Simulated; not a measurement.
# Deformation potentials of Bi2Te2PbS2 (R-3m) by GW, part 3 of 4

Aim: how the gap of Bi2Te2PbS2 (R-3m) follows strain, by a semilocal functional, a hybrid and G0W0.

A semilocal functional, HSE06 and G0W0, plane waves, PAW. Known limits of the many-body steps: not at the basis limit; model gap, bands may invert with spin-orbit coupling; mesh may overstate the screening; no spin-orbit coupling.

So far. Step 12 (Hydrostatic -1.0 %: G0W0): The gap on the mesh goes from 0.28 eV to 0.57 eV, a correction of +0.29 eV. The program marks an edge row as in doubt. Between the two edge states, bare exchange in place of the xc potential would open the gap by 2.75 eV, and correlation takes back 2.45 eV. Step 13 (Hydrostatic -1.0 %: HSE06): The gap stands +0.38 eV against PBE.

### Step 14. Uniaxial along z -3.0 %: relaxing the ions

This step: DFT, PBE, plane waves, PAW; PAW set soft_1.

The cell differs from the one that the last finished run ended in (a 13.558 → 13.297 Å, b 13.558 → 13.297 Å, c 13.558 → 13.297 Å, α 17.9 → 18.5°, β 17.9 → 18.5°, γ 17.9 → 18.5°).

input.yaml reads:

```yaml
crystal:
  lattice:
    - [2.13505, 1.2326716922, 13.0668279667]
    - [-2.13505, 1.2326716922, 13.0668279667]
    - [0.0, -2.4653433845, 13.0668279667]
  atoms:
    - { symbol: Bi, position: [0.5814770146, 0.5814770146, 0.5814770146] }
    - { symbol: Bi, position: [0.4185229854, 0.4185229854, 0.4185229854] }
    - { symbol: Te, position: [0.8705969338, 0.8705969338, 0.8705969338] }
    - { symbol: Te, position: [0.1294030662, 0.1294030662, 0.1294030662] }
    - { symbol: Pb, position: [0.0, 0.0, 0.0] }
    - { symbol: S, position: [0.2914158069, 0.2914158069, 0.2914158069] }
    - { symbol: S, position: [0.7085841931, 0.7085841931, 0.7085841931] }
kpoints:
  mp_grid: { grid: [6, 6, 6] }
hamiltonian:
  xc: pbe
  pseudopotentials: { kind: paw, paw: { folder: soft_1 } }
scf:
  occupations: { method: fermi_dirac, width: 0.02 }
relax:
  f_tol: 0.01
```

The run is started by

```
$ dft run input.yaml --threads 2 --pin off --max-ram 92160MiB --backend cuda --events-out ev --progress --plain --runs-dir out --devices 1 --max-vram 13GiB
```

Numbers of over 12 decimals in the logs are rounded to 6 here.

Output:

```text
[...]
GPUs: using 1 of 1 available (devices: 1).
[...]
GPU FFT provider: cuFFT
GPU libraries: cuBLAS 13.8.2, cuFFT 12.4.0, cuSOLVER 12.3.4
Crystal: 7 atoms, lattice volume = 206.337 Å³
Basis set: ecut = 420 eV, 4027 PW (Γ), FFT grids on a1−a3, a2−a3, a3, exchange–correlation on 60×60×180 points (8 copies of the dense FFT grid, shifted against one another)
[...]
atoms:
    - { symbol: Bi, position: [0.580429, 0.580429, 0.580429] }
    - { symbol: Bi, position: [0.419571, 0.419571, 0.419571] }
    - { symbol: Te, position: [0.868470, 0.868470, 0.868470] }
    - { symbol: Te, position: [0.131530, 0.131530, 0.131530] }
    - { symbol: Pb, position: [2.1178031735434418e-19, 2.1178031735434473e-19, 2.1178031734968382e-19] }
    - { symbol: S, position: [0.290913, 0.290913, 0.290913] }
    - { symbol: S, position: [0.709087, 0.709087, 0.709087] }
[key lines of the parts left out:]
SCF converged after 6 iterations
Free energy (F): -52474.003738 eV
Fermi energy:    9.017132 eV
```

It took 19 s on 1 × NVIDIA H100 80GB HBM3 (shared by 6 runs) with 2 threads of AMD EPYC 7R13 (Zen 3), shared host; peak memory 1 GiB.

Relaxation path:

```csv
step,energy less that of the first step (eV),largest force component (eV/Å)
1,0.0000,0.3445
2,-0.0070,0.3071
3,-0.0213,0.0361
4,-0.0221,0.0172
5,-0.0223,0.0029
```

The run keeps the 12 symmetry operations that it works with, so distortions that break them were not tested.

The atoms that moved most (Å):

```csv
atom,dx,dy,dz,length
Te4,0.000,0.000,0.083,0.083
Te3,0.000,0.000,-0.083,0.083
Bi2,0.000,0.000,0.041,0.041
Bi1,0.000,0.000,-0.041,0.041
S7,0.000,0.000,0.020,0.020
S6,0.000,0.000,-0.020,0.020
```

### Step 15. Uniaxial along z -3.0 %: PBE

input.yaml reads:

```yaml
crystal:
  lattice:
    - [2.13505, 1.2326716922, 13.0668279667]
    - [-2.13505, 1.2326716922, 13.0668279667]
    - [0.0, -2.4653433845, 13.0668279667]
  atoms:
    - { symbol: Bi, position: [0.5804289824, 0.5804289824, 0.5804289824] }
    - { symbol: Bi, position: [0.4195710176, 0.4195710176, 0.4195710176] }
    - { symbol: Te, position: [0.868469785, 0.868469785, 0.868469785] }
    - { symbol: Te, position: [0.131530215, 0.131530215, 0.131530215] }
    - { symbol: Pb, position: [0.0, 0.0, 0.0] }
    - { symbol: S, position: [0.2909130598, 0.2909130598, 0.2909130598] }
    - { symbol: S, position: [0.7090869402, 0.7090869402, 0.7090869402] }
kpoints:
  mp_grid: { grid: [6, 6, 6] }
  band_path:
    path:
      - [0.0, 0.0, 0.0]
      - [0.5, 0.5, 0.5]
      - [0.82775112, 0.17224888, 0.5]
      - [0.5, -0.17224888, 0.17224888]
      - [0.5, 0.0, 0.0]
      - [0.33612444, -0.33612444, 0.0]
      - [0.66387556, 0.0, 0.33612444]
      - [0.5, 0.0, 0.5]
    npoints: 1
hamiltonian:
  xc: pbe
  pseudopotentials: { kind: paw, paw: { folder: soft_1 } }
scf:
  occupations: { method: fermi_dirac, width: 0.02 }
  n_extra_bands: 6
output:
  eigenvalues: true
  forces: true
  stress: true
  write_density: true
  write_potential: true
  elf: true
  volumetric_format: npy
```

Output:

```text
[...]
GPUs: using 1 of 1 available (devices: 1).
[...]
GPU FFT provider: cuFFT
GPU libraries: cuBLAS 13.8.2, cuFFT 12.4.0, cuSOLVER 12.3.4
Crystal: 7 atoms, lattice volume = 206.337 Å³
Basis set: ecut = 420 eV, 4027 PW (Γ), FFT grids on a1−a2, a2, −a2+a3, exchange–correlation on 60×180×60 points (8 copies of the dense FFT grid, shifted against one another)
[...]
k-point 0: bands = [... 40 lower, 7.9318, 7.9392, 7.9392, 8.4405, 9.7427, 10.0930, 10.4066, 10.4066, ... 2 higher]
  k-point 1: bands = [... 40 lower, 7.4619, 7.8886, 8.1222, 8.5515, 9.7795, 10.4668, 10.6533, 10.9949, ... 2 higher]
  k-point 2: bands = [... 40 lower, 7.2923, 7.4712, 7.6167, 8.0159, 10.3689, 10.7942, 11.0051, 11.4722, ... 2 higher]
  k-point 31: bands = [... 40 lower, 7.6689, 8.0054, 8.0054, 8.9415, 9.0927, 10.0934, 10.0934, 10.4353, ... 2 higher]
[key lines of the parts left out:]
SCF converged after 9 iterations
Free energy (F): -52474.003738 eV
Fermi energy:    9.017124 eV
P = ⅓ Tr σ = 1.9427 GPa (19.427 kbar)
```

Wall time 12 s (1 × NVIDIA H100 80GB HBM3 (shared by 6 runs) with 2 threads); peak memory 1.1 GiB; 18 s of CPU time.

Numbers from this step:

```yaml
pressure: 1.943 GPa
gap: 0.1512 eV
valence_top_at: T
conduction_bottom_at: T
least_direct_gap: 0.1512 eV
```

The gap is direct, at (0.500, 0.500, 0.500).

### Step 16. Uniaxial along z -3.0 %: G0W0

This step: G0W0 on PBE, plane waves, PAW; PAW set soft_1.

input.yaml, the sections that differ from step 15:

```yaml
kpoints:
  mp_grid: { grid: [4, 4, 4] }
scf:
  occupations: { method: fixed }
gw:
  n_empty_bands: 800
  ecut_chi: 140
  qp_bands: [v2, c2]
  qp_kpoints: band_edges
  screening: { model: contour_deformation }
# crystal, hamiltonian: as in step 15
# output: removed
```

Output:

```text
GPUs: using 1 of 1 available (devices: 1).
[...]
GPU FFT provider: cuFFT
GPU libraries: cuBLAS 13.8.2, cuFFT 12.4.0, cuSOLVER 12.3.4
Crystal: 7 atoms, lattice volume = 206.337 Å³
Basis set: ecut = 420 eV, 4027 PW (Γ)
Bands: 53, of which v1, the nominal top of the filled ones, is band 44 counted from 1 (43 counted from 0)
Symmetry: 12 space group operations
[...]
k-points: 13 of 64
[...]
11    46     10.6365    -9.6804    -3.5007   -13.1447  0.7405    10.6008    10.6002  root
    12    43      8.0094   -15.7395     1.1753   -14.1245  0.7180     7.5420     7.5698  root ?
    12    44      8.9376   -14.8407    -0.3637   -14.8081  0.7374     8.5766     8.5414  root ?
    12    45      9.0931    -9.7599    -2.5737   -12.1895  0.7557     8.9522     8.9491  root
    12    46     10.0937    -9.5686    -3.3094   -12.8127  0.7398    10.0299    10.0284  root
[key lines of the parts left out:]
SCF converged after 9 iterations
Free energy (F): -52474.017430 eV
Fermi energy:    8.937621 eV
```

It took 2.6 min on 1 × NVIDIA H100 80GB HBM3 (shared by 6 runs) with 2 threads; peak memory 3.5 GiB; 4.4 min of CPU time.

This step gave:

```yaml
bands_summed: 844
rpa_eps_infinity_on_this_mesh_eigenvalues: 22.43, 22.43, 177.6
plane_waves_in_the_screening_matrix: 757
g0w0_gap_on_the_mesh: 0.4077 eV
k_of_the_valence_top: -0.5, -0.5, -0.5
k_of_the_conduction_bottom: -0.5, -0.5, -0.5
starting_gap_on_the_mesh: 0.1555 eV
least_direct_g0w0_gap_on_the_computed_points: 0.4077 eV
```

The gap on the mesh goes from 0.16 eV to 0.41 eV, a correction of +0.25 eV. The program marks an edge row as in doubt. Between the two edge states, bare exchange in place of the xc potential would open the gap by 2.46 eV, and correlation takes back 2.21 eV.

### Step 17. Uniaxial along z -3.0 %: HSE06

This step: DFT, HSE06, plane waves, PAW; PAW set soft_1.

input.yaml, as its differences from that of step 16:

```diff
@@ -15,4 +15,15 @@
   mp_grid: { grid: [4, 4, 4] }
+  band_path:
+    path:
+      - [0.0, 0.0, 0.0]
+      - [0.5, 0.5, 0.5]
+      - [0.82775112, 0.17224888, 0.5]
+      - [0.5, -0.17224888, 0.17224888]
+      - [0.5, 0.0, 0.0]
+      - [0.33612444, -0.33612444, 0.0]
+      - [0.66387556, 0.0, 0.33612444]
+      - [0.5, 0.0, 0.5]
+    npoints: 1
 hamiltonian:
-  xc: pbe
+  xc: hse06
   pseudopotentials: { kind: paw, paw: { folder: soft_1 } }
@@ -20,7 +31,4 @@
   occupations: { method: fixed }
-gw:
-  n_empty_bands: 800
-  ecut_chi: 140
-  qp_bands: [v2, c2]
-  qp_kpoints: band_edges
-  screening: { model: contour_deformation }
+  n_extra_bands: 6
+output:
+  eigenvalues: true
```

Output:

```text
[...]
GPUs: using 1 of 1 available (devices: 1).
[...]
GPU FFT provider: cuFFT
GPU libraries: cuBLAS 13.8.2, cuFFT 12.4.0, cuSOLVER 12.3.4
Crystal: 7 atoms, lattice volume = 206.337 Å³
Basis set: ecut = 420 eV, 4027 PW (Γ), FFT grids on a1−a3, a2−a3, a3
Bands: 50, of which v1, the nominal top of the filled ones, is band 44 counted from 1 (43 counted from 0)
Symmetry: 12 space group operations
[...]
k-points: 13 of 64
[...]
Fermi energy:    8.684697 eV
[...]
--- Band table (eV; the first three rows and the last of 13) ---
  k-point 0: bands = [... 40 lower, 7.5059, 7.5059, 7.5974, 8.2376, 9.7881, 10.2305, 10.5496, 10.5496, ... 2 higher]
  k-point 1: bands = [... 40 lower, 6.8401, 7.2056, 7.6308, 7.9487, 10.2815, 10.6942, 10.9228, 11.6240, ... 2 higher]
  k-point 2: bands = [... 40 lower, 6.7007, 6.7542, 7.1154, 7.7903, 10.3670, 10.9433, 11.0906, 11.4699, ... 2 higher]
  k-point 12: bands = [... 40 lower, 7.2259, 7.5639, 7.5639, 8.6847, 9.1954, 10.2103, 10.2103, 10.5954, ... 2 higher]
[key lines of the parts left out:]
Free energy (F): -52494.401498 eV
```

Wall time 97 s (1 × NVIDIA H100 80GB HBM3 (shared by 6 runs) with 2 threads); peak memory 2 GiB.

Numbers from this step:

- gap: 0.5107 eV
- valence top at: T
- conduction bottom at: T
- least direct gap: 0.5107 eV

The gap stands +0.36 eV against PBE.

### Step 18. Biaxial in xy -2.0 %: relaxing the ions

This step: DFT, PBE, plane waves, PAW; PAW set soft_1.

The cell differs from the one that the last finished run ended in (a 13.297 → 13.686 Å, b 13.297 → 13.686 Å, c 13.297 → 13.686 Å, α 18.5 → 17.6°, β 18.5 → 17.6°, γ 18.5 → 17.6°).

input.yaml reads:

```yaml
crystal:
  lattice:
    - [2.092349, 1.2080182584, 13.4709566667]
    - [-2.092349, 1.2080182584, 13.4709566667]
    - [0.0, -2.4160365168, 13.4709566667]
  atoms:
    - { symbol: Bi, position: [0.5814770146, 0.5814770146, 0.5814770146] }
    - { symbol: Bi, position: [0.4185229854, 0.4185229854, 0.4185229854] }
    - { symbol: Te, position: [0.8705969338, 0.8705969338, 0.8705969338] }
    - { symbol: Te, position: [0.1294030662, 0.1294030662, 0.1294030662] }
    - { symbol: Pb, position: [0.0, 0.0, 0.0] }
    - { symbol: S, position: [0.2914158069, 0.2914158069, 0.2914158069] }
    - { symbol: S, position: [0.7085841931, 0.7085841931, 0.7085841931] }
kpoints:
  mp_grid: { grid: [6, 6, 6] }
hamiltonian:
  xc: pbe
  pseudopotentials: { kind: paw, paw: { folder: soft_1 } }
scf:
  occupations: { method: fermi_dirac, width: 0.02 }
relax:
  f_tol: 0.01
output:
  write_density: true
  write_potential: true
  elf: true
  volumetric_format: npy
```

Output:

```text
[...]
GPUs: using 1 of 1 available (devices: 1).
[...]
GPU FFT provider: cuFFT
GPU libraries: cuBLAS 13.8.2, cuFFT 12.4.0, cuSOLVER 12.3.4
Crystal: 7 atoms, lattice volume = 204.295 Å³
Basis set: ecut = 420 eV, 3927 PW (Γ), FFT grids on a1−a2, a2, −a2+a3, exchange–correlation on 60×192×60 points (8 copies of the dense FFT grid, shifted against one another)
[...]
F+E_penalty+E_count = -52473.96915251 eV   max|allowed force component| = 5.910e-4 eV/Å
  atoms:
    - { symbol: Bi, position: [0.580647, 0.580647, 0.580647] }
    - { symbol: Bi, position: [0.419353, 0.419353, 0.419353] }
    - { symbol: Te, position: [0.868980, 0.868980, 0.868980] }
    - { symbol: Te, position: [0.131020, 0.131020, 0.131020] }
    - { symbol: Pb, position: [0, 0, 0] }
    - { symbol: S, position: [0.290982, 0.290982, 0.290982] }
    - { symbol: S, position: [0.709018, 0.709018, 0.709018] }
[key lines of the parts left out:]
SCF converged after 6 iterations
Free energy (F): -52473.969153 eV
Fermi energy:    9.334829 eV
```

Elapsed: 36 s, on 1 × NVIDIA H100 80GB HBM3 (shared by 6 runs) with 2 threads; peak memory 1.1 GiB.

Relaxation path:

| step | energy less that of the first step (eV) | largest force component (eV/Å) |
| --- | --- | --- |
| 1 | 0.0000 | 0.2617 |
| 2 | 0.0042 | 0.2869 |
| 3 | -0.0128 | 0.0321 |
| 4 | -0.0128 | 0.0167 |
| 5 | -0.0129 | 0.0006 |

Relaxation step 2 was tried and not accepted.

Forces are held to the 12 operations that the run works with; a distortion that breaks them can't arise in this run.

The atoms that moved most (Å):

```csv
atom,dx,dy,dz,length
Te4,0.000,0.000,0.065,0.065
Te3,0.000,0.000,-0.065,0.065
Bi2,0.000,0.000,0.034,0.034
Bi1,0.000,0.000,-0.034,0.034
S7,0.000,0.000,0.018,0.018
S6,0.000,0.000,-0.018,0.018
```

### Step 19. Biaxial in xy -2.0 %: PBE

input.yaml reads:

```yaml
crystal:
  lattice:
    - [2.092349, 1.2080182584, 13.4709566667]
    - [-2.092349, 1.2080182584, 13.4709566667]
    - [0.0, -2.4160365168, 13.4709566667]
  atoms:
    - { symbol: Bi, position: [0.5806473088, 0.5806473088, 0.5806473088] }
    - { symbol: Bi, position: [0.4193526912, 0.4193526912, 0.4193526912] }
    - { symbol: Te, position: [0.8689802408, 0.8689802408, 0.8689802408] }
    - { symbol: Te, position: [0.1310197592, 0.1310197592, 0.1310197592] }
    - { symbol: Pb, position: [0.0, 0.0, 0.0] }
    - { symbol: S, position: [0.2909819803, 0.2909819803, 0.2909819803] }
    - { symbol: S, position: [0.7090180197, 0.7090180197, 0.7090180197] }
kpoints:
  mp_grid: { grid: [6, 6, 6] }
  band_path:
    path:
      - [0.0, 0.0, 0.0]
      - [0.5, 0.5, 0.5]
      - [0.82775112, 0.17224888, 0.5]
      - [0.5, -0.17224888, 0.17224888]
      - [0.5, 0.0, 0.0]
      - [0.33612444, -0.33612444, 0.0]
      - [0.66387556, 0.0, 0.33612444]
      - [0.5, 0.0, 0.5]
    npoints: 1
hamiltonian:
  xc: pbe
  pseudopotentials: { kind: paw, paw: { folder: soft_1 } }
scf:
  occupations: { method: fermi_dirac, width: 0.02 }
  n_extra_bands: 6
output:
  eigenvalues: true
  forces: true
  stress: true
  write_density: true
  write_potential: true
  elf: true
  volumetric_format: npy
```

Output:

```text
[...]
GPUs: using 1 of 1 available (devices: 1).
[...]
GPU FFT provider: cuFFT
GPU libraries: cuBLAS 13.8.2, cuFFT 12.4.0, cuSOLVER 12.3.4
Crystal: 7 atoms, lattice volume = 204.295 Å³
Basis set: ecut = 420 eV, 3927 PW (Γ), FFT grids on a1−a2, a2, −a2+a3, exchange–correlation on 60×192×60 points (8 copies of the dense FFT grid, shifted against one another)
[...]
k-point 0: bands = [... 40 lower, 8.2563, 8.2593, 8.2593, 8.6263, 10.0613, 10.4861, 10.7075, 10.7075, ... 2 higher]
  k-point 1: bands = [... 40 lower, 7.7679, 8.1315, 8.2339, 8.7428, 10.1145, 10.8004, 10.8580, 11.3734, ... 2 higher]
  k-point 2: bands = [... 40 lower, 7.5254, 7.6650, 7.7019, 8.2061, 10.5286, 10.9157, 11.2330, 11.6051, ... 2 higher]
  k-point 31: bands = [... 40 lower, 8.0307, 8.3134, 8.3134, 9.1635, 9.5061, 10.4526, 10.4526, 10.7747, ... 2 higher]
[key lines of the parts left out:]
SCF converged after 8 iterations
Free energy (F): -52473.969152 eV
Fermi energy:    9.334799 eV
P = ⅓ Tr σ = 2.7395 GPa (27.395 kbar)
```

It took 11 s on 1 × NVIDIA H100 80GB HBM3 (shared by 6 runs) with 2 threads; peak memory 1.1 GiB; 13 s of CPU time.

Numbers from this step:

```
pressure             : 2.739 GPa
gap                  : 0.3426 eV
valence top at       : T
conduction bottom at : T
least direct gap     : 0.3426 eV
```

The gap is direct, at (0.500, 0.500, 0.500).

### Step 20. Biaxial in xy -2.0 %: G0W0

This step: G0W0 on PBE, plane waves, PAW; PAW set soft_1.

input.yaml, the sections that differ from step 19:

```yaml
kpoints:
  mp_grid: { grid: [4, 4, 4] }
scf:
  occupations: { method: fixed }
gw:
  n_empty_bands: 800
  ecut_chi: 140
  qp_bands: [v2, c2]
  qp_kpoints: band_edges
  screening: { model: contour_deformation }
# crystal, hamiltonian: as in step 19
# output: removed
```

Output:

```text
GPUs: using 1 of 1 available (devices: 1).
[...]
GPU FFT provider: cuFFT
GPU libraries: cuBLAS 13.8.2, cuFFT 12.4.0, cuSOLVER 12.3.4
Crystal: 7 atoms, lattice volume = 204.295 Å³
Basis set: ecut = 420 eV, 3927 PW (Γ)
Bands: 53, of which v1, the nominal top of the filled ones, is band 44 counted from 1 (43 counted from 0)
Symmetry: 12 space group operations
[...]
k-points: 13 of 64
[...]
11    46     10.7041    -9.5922    -3.3882   -12.9395  0.7839    10.6631    10.6632  root
    12    43      8.3198   -15.8412     1.1103   -14.2483  0.7571     7.8188     7.8372  root
    12    44      9.1615   -15.2913    -0.2653   -15.1518  0.7738     8.7849     8.7567  root ?
    12    45      9.5065    -9.6557    -2.8238   -12.3610  0.7944     9.3876     9.3881  root
    12    46     10.4541    -9.6685    -3.3711   -12.9907  0.7778    10.4051    10.4052  root
[key lines of the parts left out:]
SCF converged after 9 iterations
Free energy (F): -52473.970724 eV
Fermi energy:    9.161528 eV
```

Run time: 2.8 min. Hardware: 1 × NVIDIA H100 80GB HBM3 (shared by 6 runs) with 2 threads; peak memory 3.3 GiB.

This step gave:

| Property | Result |
| --- | --- |
| bands summed | 844 |
| RPA ε∞ on this mesh (eigenvalues) | 21.32, 21.32, 36.08 |
| plane waves in the screening matrix | 739 |
| G0W0 gap on the mesh | 0.6313 eV |
| k of the valence top | -0.5, -0.5, -0.5 |
| k of the conduction bottom | -0.5, -0.5, -0.5 |
| starting gap on the mesh | 0.3450 eV |
| least direct G0W0 gap on the computed points | 0.6313 eV |

The gap on the mesh goes from 0.34 eV to 0.63 eV, a correction of +0.29 eV. The program marks an edge row as in doubt. Between the two edge states, bare exchange in place of the xc potential would open the gap by 2.84 eV, and correlation takes back 2.56 eV.

### Step 21. Biaxial in xy -2.0 %: HSE06

This step: DFT, HSE06, plane waves, PAW; PAW set soft_1.

input.yaml, as its differences from that of step 20:

```diff
@@ -15,4 +15,15 @@
   mp_grid: { grid: [4, 4, 4] }
+  band_path:
+    path:
+      - [0.0, 0.0, 0.0]
+      - [0.5, 0.5, 0.5]
+      - [0.82775112, 0.17224888, 0.5]
+      - [0.5, -0.17224888, 0.17224888]
+      - [0.5, 0.0, 0.0]
+      - [0.33612444, -0.33612444, 0.0]
+      - [0.66387556, 0.0, 0.33612444]
+      - [0.5, 0.0, 0.5]
+    npoints: 1
 hamiltonian:
-  xc: pbe
+  xc: hse06
   pseudopotentials: { kind: paw, paw: { folder: soft_1 } }
@@ -20,7 +31,8 @@
   occupations: { method: fixed }
-gw:
-  n_empty_bands: 800
-  ecut_chi: 140
-  qp_bands: [v2, c2]
-  qp_kpoints: band_edges
-  screening: { model: contour_deformation }
+  n_extra_bands: 6
+output:
+  eigenvalues: true
+  write_density: true
+  write_potential: true
+  elf: true
+  volumetric_format: npy
```

Output:

```text
[...]
GPUs: using 1 of 1 available (devices: 1).
[...]
GPU FFT provider: cuFFT
GPU libraries: cuBLAS 13.8.2, cuFFT 12.4.0, cuSOLVER 12.3.4
Crystal: 7 atoms, lattice volume = 204.295 Å³
Basis set: ecut = 420 eV, 3927 PW (Γ), FFT grids on a1−a2, a2, −a2+a3
Bands: 50, of which v1, the nominal top of the filled ones, is band 44 counted from 1 (43 counted from 0)
Symmetry: 12 space group operations
[...]
k-points: 13 of 64
[...]
Fermi energy:    8.916047 eV
[...]
--- Band table (eV; the first three rows and the last of 13) ---
  k-point 0: bands = [... 40 lower, 7.8361, 7.8361, 7.9572, 8.4077, 10.1545, 10.6542, 10.8615, 10.8615, ... 2 higher]
  k-point 1: bands = [... 40 lower, 7.1156, 7.4202, 7.7266, 8.1525, 10.5724, 10.7929, 11.2281, 11.9061, ... 2 higher]
  k-point 2: bands = [... 40 lower, 6.8871, 6.9273, 7.1919, 7.7643, 10.2973, 11.0018, 11.2864, 11.5549, ... 2 higher]
  k-point 12: bands = [... 40 lower, 7.5808, 7.8835, 7.8835, 8.9160, 9.6402, 10.5846, 10.5846, 10.9659, ... 2 higher]
[key lines of the parts left out:]
Free energy (F): -52494.388443 eV
```

Run time: 67 s. Hardware: 1 × NVIDIA H100 80GB HBM3 (shared by 6 runs) with 2 threads; peak memory 2.1 GiB.

This step gave:

- gap: 0.7241 eV
- valence top at: T
- conduction bottom at: T
- least direct gap: 0.7241 eV

The gap stands +0.38 eV against PBE.

(Part 3 of 4 ends here.)

[Paths, hosts, dates, memory and timing lines, banners, echoed tables and standing remarks are left out of the program output.]

[Logs are printed without paths, hosts, clocks, repeated set-up lines and the standing remarks that a program may print on its own settings, such as how far it seeks lower states.]

[Runs of the session that timed out or met a known fault of the program may be left out.]

[Cells called generated may have been cut or substituted from an entry of the Crystallography Open Database or the Materials Project.]

[Hosts, paths, dates, database ids (printed as entryN), source tags and the programs' standing remarks are cut or masked in the printed files.]
